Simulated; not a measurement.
# Bands by layer and vacuum level of the (111) face of rock-salt YN (slab Y5N6), part 2 of 2

How far below the vacuum do the levels of the (111) face of rock-salt YN (slab Y5N6) lie, and where along the normal do they sit?

DFT, PBE, plane-wave PAW, default files, scalar-relativistic.

So far: Set-up; Bands by layer.

## Step 2: Bands by layer (continued)

The DOS has structure finer than the step of the table below, so its rows give means over 1 eV, whole bins alone (the curve runs from -23.3 to 4.83 eV). Peaks (eV: height): total -20.5: 30.8, -11.8: 9.81, -1.6: 17.9, 0.0: 8.08; N 2p -1.6: 12.8, 0.0: 6.87; Y 4d -11.9: 1.60, -1.6: 4.25, 3.2: 2.38, 4.3: 4.28; N 2s -11.8: 7.05, -10.7: 3.28; Y 5s -20.9: 0.290, -12.0: 0.647, -10.8: 0.231, -2.7: 0.583.

* holds the states left over by the projection beside any projected weight of its own. DOS against E, zero at the Fermi level; means over each step; values in states/eV/cell:

```csv
E (eV),total,N 2p,Y 4d,N 2s,Y 5s,Y 5p*,Y 4p
-22,0.0481,4.1e-4,8.6e-4,0.00263,5.2e-4,0,0.0437
-21,15.0,0.304,0.261,0.372,0.179,0,13.9
-20,15.0,0.255,0.0899,0.0646,0.0328,0,14.5
-19,2.2e-4,0,0,0,0,0,2.1e-4
-18,0,0,0,0,0,0,0
-17,0,0,0,0,0,0,0
-16,0,0,0,0,0,0,0
-15,0,0,0,0,0,0,0
-14,0,0,0,0,0,0,0
-13,0.638,0.00140,0.0707,0.419,0.121,0.0246,0
-12,7.62,0.00925,1.21,5.41,0.539,0.455,0
-11,3.53,0.00605,0.412,2.70,0.161,0.253,0
-10,0.217,3.4e-4,0.0263,0.169,0.00401,0.0175,0
-9,0,0,0,0,0,0,0
-8,0,0,0,0,0,0,0
-7,0,0,0,0,0,0,0
-6,0,0,0,0,0,0,0
-5,0,0,0,0,0,0,0
-4,0.453,0.242,0.156,0.00486,0.0457,0.00378,0
-3,5.19,3.22,1.37,0.0616,0.455,0.0862,0
-2,13.1,9.17,3.20,0.0923,0.315,0.326,0
-1,12.1,9.12,2.41,0.0673,0.0749,0.380,0
0,5.11,4.33,0.540,0.0433,0.0447,0.147,0
1,0.266,0.117,0.142,0.00193,0.00116,0.00490,0
2,1.01,0.228,0.754,0.00324,0.00253,0.0181,0
3,2.28,0.437,1.76,0.0155,0.0198,0.0526,0
4,4.08,0.679,3.15,0.0453,0.0793,0.119,0
```

Sums over each group's atoms; a table of it gives point samples, which can step over narrow peaks. The DOS of the group by E, zero at the Fermi level; 7 of 15 lines; values in states/eV:

```csv
E (eV),other layers: N 2p,other layers: N 2s,other layers: Y 4d,layer 1: N 2p,layer 3: N 2p,layer 2: Y 4d,middle: Y 4d
-22,0,0,0,0,0,0,0
-21,0.303,0.352,0.213,0.0415,0.0582,0.0479,0.101
-20,0.160,0.0125,0.0422,0.126,0.0261,0.0203,0.00173
-19,0,0,0,0,0,0,0
-18,0,0,0,0,0,0,0
-17,0,0,0,0,0,0,0
-16,0,0,0,0,0,0,0
-15,0,0,0,0,0,0,0
-14,0,0,0,0,0,0,0
-13,4.5e-4,0.103,0.00306,3.2e-4,7.3e-5,0.00221,2.6e-4
-12,0.00639,4.31,0.834,0.00137,0.00178,0.185,0.389
-11,0.00220,0.709,0.0928,0.00128,7.5e-4,0.0770,0.00277
-10,0,3.0e-5,3.7e-6,0,0,2.7e-6,0
-9,0,0,0,0,0,0,0
-8,0,0,0,0,0,0,0
-7,0,0,0,0,0,0,0
-6,0,0,0,0,0,0,0
-5,0,0,0,0,0,0,0
-4,0.0512,6.1e-4,0.0255,0.00303,0.0103,0.00356,0.0146
-3,2.47,0.0424,0.964,0.351,0.661,0.261,0.336
-2,6.67,0.0656,2.14,1.43,1.68,0.665,0.767
-1,5.88,0.0461,1.49,2.14,1.51,0.649,0.384
0,3.31,0.0326,0.446,2.08,0.739,0.230,0.0566
1,0.00542,1.7e-4,0.0171,0.00117,0.00279,5.3e-4,0.0171
2,0.118,0.00220,0.340,0.0146,0.0365,0.0139,0.330
3,0.362,0.0133,1.25,0.0652,0.0703,0.107,0.444
4,0.572,0.0375,2.15,0.110,0.0938,0.525,0.803
```

Simulated valence spectra by photon energy, shown to 13 eV, since a deeper line would dwarf them at some energies; the 100 % can be that line's tail at the edge; this run's widths, added to any smearing of the DOS itself: Gaussian 0.35 eV, Lorentzian 0.05 eV plus 0.08 an eV of depth. The intensity by binding energy, zero at the Fermi level; values in % of the maximum within 13 eV:

```csv
binding energy (eV),21.2 eV,100 eV,1486.7 eV,2150 eV,5950 eV
-1.0,0.955,1.17,2.00,2.16,2.43
-0.5,1.87,2.27,2.47,2.57,2.74
0.0,20.6,27.6,8.58,7.59,5.92
0.5,40.2,46.1,17.2,14.5,9.44
1.0,81.0,90.3,41.6,34.5,20.2
1.5,99.8,97.5,59.0,49.1,28.5
2.0,80.2,78.4,51.3,43.6,29.2
2.5,45.7,45.8,32.9,29.6,26.3
3.0,30.2,28.0,25.8,23.7,22.5
3.5,13.4,11.6,13.9,13.1,12.7
4.0,3.98,3.75,6.09,6.13,6.48
4.5,1.47,1.79,4.09,4.39,5.00
5.0,0.856,1.33,3.86,4.24,4.96
5.5,0.582,1.16,3.95,4.40,5.19
6.0,0.426,1.13,4.21,4.69,5.56
6.5,0.328,1.18,4.58,5.11,6.05
7.0,0.261,1.31,5.08,5.66,6.67
7.5,0.214,1.54,5.76,6.38,7.47
8.0,0.178,1.91,6.69,7.35,8.52
8.5,0.152,2.54,8.05,8.76,10.00
9.0,0.132,3.66,10.2,11.0,12.3
9.5,0.120,6.00,14.3,15.1,16.3
10.0,0.122,12.1,23.9,24.5,25.5
10.5,-,26.1,45.4,45.6,45.8
11.0,-,35.3,67.1,67.2,67.1
11.5,-,43.4,93.1,93.1,92.8
12.0,-,44.7,95.7,95.8,96.2
12.5,-,31.2,66.2,67.0,69.2
```

Maxima picked by a test of local sharpness, so broad peaks and shoulders can be missing; peaks within 0.45 eV of a curve's cut are left out. Valence peaks, by row:

```csv
photon energy (eV),binding energy (eV),height (% of the maximum within 13 eV),main shell,its share (%)
21.2,1.5,100,N 2p,73.5
100,20.45,17.46,Y 4p,75.85
100,11.8,46.27,N 2s,98.03
100,1.3,100,N 2p,96.45
1487,20.5,692.5,Y 4p,99.19
1487,11.8,100,N 2s,80.2
1487,1.6,59.79,Y 4d,76.63
2150,20.5,830.3,Y 4p,99.35
2150,11.8,100,N 2s,79.2
2150,1.6,49.9,Y 4d,74.82
5950,20.5,1072,Y 4p,99.48
5950,11.8,100,N 2s,75.23
5950,1.8,29.96,Y 4d,52.19
```

The planar mean, electrostatic potential oscillates, so the rows of the table below give means over windows of 1 Å about each position, cut where the curve ends. Its maxima inside the range that stand out by 2 % of the span (Å: eV): 8.9: -1.59, 9.7: -4.36, 11.7: -3.54, 12.6: -3.59, 14.5: -3.59, 15.4: -3.54, 17.3: -4.36, 18.2: -1.59. Its minima: 7.8: -12.8, 9.4: -4.93, 10.7: -13.0, 12.1: -5.14, 13.5: -13.2, 14.9: -5.14, 16.4: -13.0, 17.6: -4.93, 19.3: -12.8.

From the Fermi level. The planar mean, electrostatic potential by z; means over each step:

z (Å), planar mean, electrostatic potential (eV) and a bar from the least value:
```
        0        6.4 ##############################
        1        6.4 ##############################
        2        6.4 ##############################
        3        6.4 ##############################
        4        6.4 ##############################
        5        6.3 ##############################
        6        4.2 ##########################
        7       -7.6 #####
        8      -10.6 
        9       -3.2 #############
       10       -6.7 #######
       11      -10.2 #
       12       -4.4 ###########
       13       -8.0 #####
       14       -8.7 ###
       15       -4.3 ###########
       16       -9.5 ##
       17       -7.3 ######
       18       -3.3 #############
       19      -10.0 #
       20       -8.4 ####
       21        3.5 #########################
       22        6.3 ##############################
       23        6.4 ##############################
       24        6.4 ##############################
       25        6.4 ##############################
       26        6.4 ##############################
```

Shapes are the site's partial DOS without matrix elements, which overweights lines from ligand s bands. Table of intensity by emission energy less the core level's binding energy, zero at the Fermi level; read off at these points; values in % of the unpolarised maximum:

```csv
emission energy less the core level's binding energy (eV),N K,"N K, E along x","N K, E along y","N K, E along z",Y L-beta2
-23.0,0.258,0.263,0.263,0.247,1.76
-22.0,0.608,0.613,0.613,0.598,2.88
-21.0,1.44,1.48,1.48,1.36,4.10
-20.0,1.37,1.54,1.54,1.05,3.79
-19.0,0.551,0.621,0.621,0.410,2.73
-18.0,0.251,0.276,0.276,0.200,2.22
-17.0,0.154,0.166,0.166,0.130,2.25
-16.0,0.116,0.122,0.122,0.102,2.74
-15.0,0.101,0.105,0.105,0.0924,3.92
-14.0,0.0998,0.102,0.102,0.0949,6.68
-13.0,0.118,0.117,0.117,0.119,13.2
-12.0,0.158,0.155,0.155,0.162,20.9
-11.0,0.166,0.157,0.157,0.182,17.6
-10.0,0.163,0.160,0.160,0.168,10.3
-9.0,0.192,0.191,0.191,0.191,6.37
-8.0,0.253,0.253,0.253,0.252,5.23
-7.0,0.362,0.361,0.361,0.362,5.59
-6.0,0.578,0.575,0.575,0.583,7.49
-5.0,1.13,1.12,1.12,1.16,12.6
-4.0,4.73,4.66,4.66,4.88,27.6
-3.0,29.6,28.1,28.1,32.8,59.9
-2.0,79.5,80.2,80.2,78.3,95.6
-1.6,98.8,101,101,95.0,99.7
-1.5,99.8,102,102,95.0,98.7
-1.0,82.8,88.2,88.2,71.9,82.6
0.0,22.5,22.6,22.6,15.5,36.1
1.0,1.56,1.59,1.59,1.39,14.6
```

Recipe: projected DOS times atomic cross section and asymmetry factor (linear light, 30° from the polarisation), occupied states only, Fermi edge at 300 K, a Lorentzian width of 0.05 eV growing by 0.08 eV per eV of binding energy, and a resolution of 0.35 eV. Each atom is damped by exp[−depth/(λ cos θ)], θ = 45° from the normal, λ from the universal curve. Curves are cut 10 eV under the photon energy, above any shell that the free atom's threshold puts out of reach, or at the lower edge of the window: 10.4 eV at 21.2 eV, 23.3 eV at 100 eV, 23.3 eV at 1486.7 eV, 23.3 eV at 2150 eV and 23.3 eV at 5950 eV. A star in tables and legends marks shells that hold the states left over by the projection (0.3 % of the filled ones), a stand-in for orbitals that the files don't project on. Matrix elements of the solid and inelastic losses aren't modelled, nor non-dipole terms, which matter above 3 keV.

How the area divides among the shells (%):

```csv
shell,21.2 eV,100 eV,1486.7 eV,2150 eV,5950 eV
N 2s,0.0,34.2,8.9,7.6,5.8
N 2p,74.6,54.1,0.6,0.3,0.1
Y 4p,0.0,10.0,84.8,87.8,91.3
Y 4d,25.3,1.3,4.8,3.4,1.2
```

Regions along c: top from 18.5 to 24.2 Å, middle from 11.8 to 15.3 Å.

States with weight above 0.08 nearest the zero at K of the zone, within the window kept, -3.9 to 3.6 eV (levels that the program groups as degenerate share a row):

```csv
E (eV),"weight, total","weight, top","weight, middle",spin
-1.54,2.00,0.01,1.15,down
-1.44,1.00,0.19,0.01,down
-1.43,1.00,0.17,0.09,down
-1.42,2.00,0.15,0.70,down
-1.14,2.00,0.48,0.22,up
-1.00,1.00,0.41,0.00,down
-1.00,1.00,0.41,0.00,down
-0.99,2.00,0.85,0.00,up
0.00,2.00,0.93,0.00,down
0.36,2.00,0.87,0.01,down
```

States with weight above 0.08 nearest the zero at Γ of the zone, within the window kept, -3.9 to 3.6 eV (levels that the program groups as degenerate share a row):

```csv
E (eV),"weight, total","weight, top","weight, middle",spin
-1.10,1.00,0.16,0.13,up
-1.05,1.00,0.29,0.21,down
-0.82,2.00,0.45,0.70,down
-0.50,2.00,0.20,0.32,up
-0.25,1.00,0.07,0.34,up
-0.22,1.00,0.29,0.06,down
0.00,2.00,0.09,0.86,up
0.00,2.00,0.37,0.19,down
0.23,1.00,0.16,0.22,down
0.34,2.00,0.21,0.60,down
```

The largest force component on a free atom is 0.002 eV/Å, so the atoms are at rest for these settings too. At the Fermi level the DOS is 7.70 states/eV a cell, and on the broadened curves N 2p holds 85 % of the total there.

## Step 3: Another try

In this try the input is made faulty on purpose, to show what that does.

This step: DFT, lda+u, plane-wave PAW, default files, scalar-relativistic; changed: hamiltonian.xc = "lda+u", scf.max_iter = 50.

Input file input.yaml:

```yaml
crystal:
  lattice:
    - [3.4485597718, 0.0, 0.0]
    - [1.7242798859, 2.9865403689, 0.0]
    - [0.0, 0.0, 27.0786863142]
  atoms:
    - { symbol: "N", position: [0.6666666667, 0.6666666667, 0.7465683147], spin: 0.3 }
    - { symbol: "Y", position: [0.3333333333, 0.3333333333, 0.7111917748] }
    - { symbol: "N", position: [0.0, 0.0, 0.6531067034], spin: 0.3 }
    - { symbol: "Y", position: [0.6666666667, 0.6666666667, 0.603983525] }
    - { symbol: "N", position: [0.3333333333, 0.3333333333, 0.551991763], spin: 0.3 }
    - { symbol: "Y", position: [0.0, 1.0, 0.5] }
    - { symbol: "N", position: [0.6666666667, 0.6666666667, 0.448008237], spin: 0.3 }
    - { symbol: "Y", position: [0.3333333333, 0.3333333333, 0.396016475] }
    - { symbol: "N", position: [0.0, 0.0, 0.3468932966], spin: 0.3 }
    - { symbol: "Y", position: [0.6666666667, 0.6666666667, 0.2888082252] }
    - { symbol: "N", position: [0.3333333333, 0.3333333333, 0.2534316853], spin: 0.3 }
magnetization:
  spin_polarized: true
kpoints:
  mp_grid: { grid: [12, 12, 1] }
scf:
  occupations: { method: fermi_dirac, width: 0.05 }
  n_extra_bands: 11
  max_iter: 50
hamiltonian:
  xc: lda+u
  pseudopotentials: { kind: paw }
output:
  forces: true
  write_potential: true
  volumetric_format: []
  dos:
    projected: true
    de: 0.05
    e_range: [-30, 12]
    method: { smearing: { sigma: 0.15, scheme: gaussian } }
```

The run is started by

```sh
$ dft run input.yaml --threads 8 --pin off --max-ram 20480MiB --backend cpu --events-out ev --progress --plain --runs-dir out
```

Numbers of over 12 decimals in the logs are rounded to 6 here.

The log of the run:

```text
Error: YAML parse error: error: line 27 column 7: hamiltonian.xc: unknown variant `lda+u`, expected one of `lda`, `lda-pw`, `pw92`, `pbe`, `pbesol`, `rpbe`, `revpbe`, `blyp`, `pbe0`, `revpbe0`, `b3lyp`, `b3lyp5`, `hse06`, `wpbeh`, `hiss`, `lc_wpbe`, `cam_b3lyp`, `hf`, `r2scan`, `r2scanh`, `r2scan0`, `r2scan50`
  --> <input>:27:7
   |
25 |   max_iter: 50
26 | hamiltonian:
27 |   xc: lda+u
   |       ^ hamiltonian.xc: unknown variant `lda+u`, expected one of `lda`, `lda-pw`, `pw92`, `pbe`, `pbesol`, `rpbe`, `revpbe`, `blyp`, `pbe0`, `revpbe0`, `b3lyp`, `b3lyp5`, `hse06`, `wpbeh`, `hiss`, `lc_wpbe`, `cam_b3lyp`, `hf`, `r2scan`, `r2scanh`, `r2scan0`, `r2scan50`
28 |   pseudopotentials: { kind: paw }
29 | output:
   |
```

It took 0.02 s on 8 threads of INTEL XEON PLATINUM 8581C at 2.10GHz (Emerald Rapids), shared host; peak memory 0.03 GiB.

The run ended with an error.

The program's message: “Error: YAML parse error: error: line 27 column 7: hamiltonian.xc: unknown variant `lda+u`, expected one of `lda`, `lda-pw`, `pw92`, `pbe`, `pbesol`, `rpbe`, `revpbe`, `blyp`, `pbe0`, `revpbe0`, `b3lyp …”

The change that led to it: hamiltonian.xc = "lda+u".

## Step 4: What came out

```yaml
work_function: 6.38 eV
y_4d_centre_of_the_filled_part_above_minus_10_ev_from_the_plotted_curve_middle: -1.90 eV
```

**Reading.** The Fermi level of the (111) face of rock-salt YN (slab Y5N6) lies 6.38 eV below the vacuum. Only the strongest levels a point were stored, too few to count surface states. At 21.2 eV the valence spectrum has its highest listed peak within 9.95 eV at 1.5 eV (N 2p). At 1486.7 eV the valence spectrum has its highest listed peaks within 13 eV at 1.6 eV (Y 4d) and 11.8 eV (N 2s), and the deeper Y 4p line at 20.5 eV is higher still (without the spin–orbit splitting that a measurement shows). The shell named is the one with most of the intensity, cross sections included, not always the one with most states there. The state is magnetic, reached from one typed start; no other magnetic start was tried. Small or evenly spaced maxima in the DOS and spectra can be ripples of the k-mesh or the slab's few quantum-well levels. The slab's own atoms span 13.4 Å, so bulk bands appear as a few quantum-well levels, and states of the two faces can mix.

[Logs are printed without paths, hosts, clocks, repeated set-up lines and the standing remarks that a program may print on its own settings, such as how far it seeks lower states.]

[Hosts, paths, dates, database ids (printed as entryN), source tags and the programs' standing remarks are cut or masked in the printed files.]

[Maps of the electrostatic potential energy from the program leave out the sawtooth potential of an applied field or a dipole correction, so their vacuum need not be flat; work functions include it.]
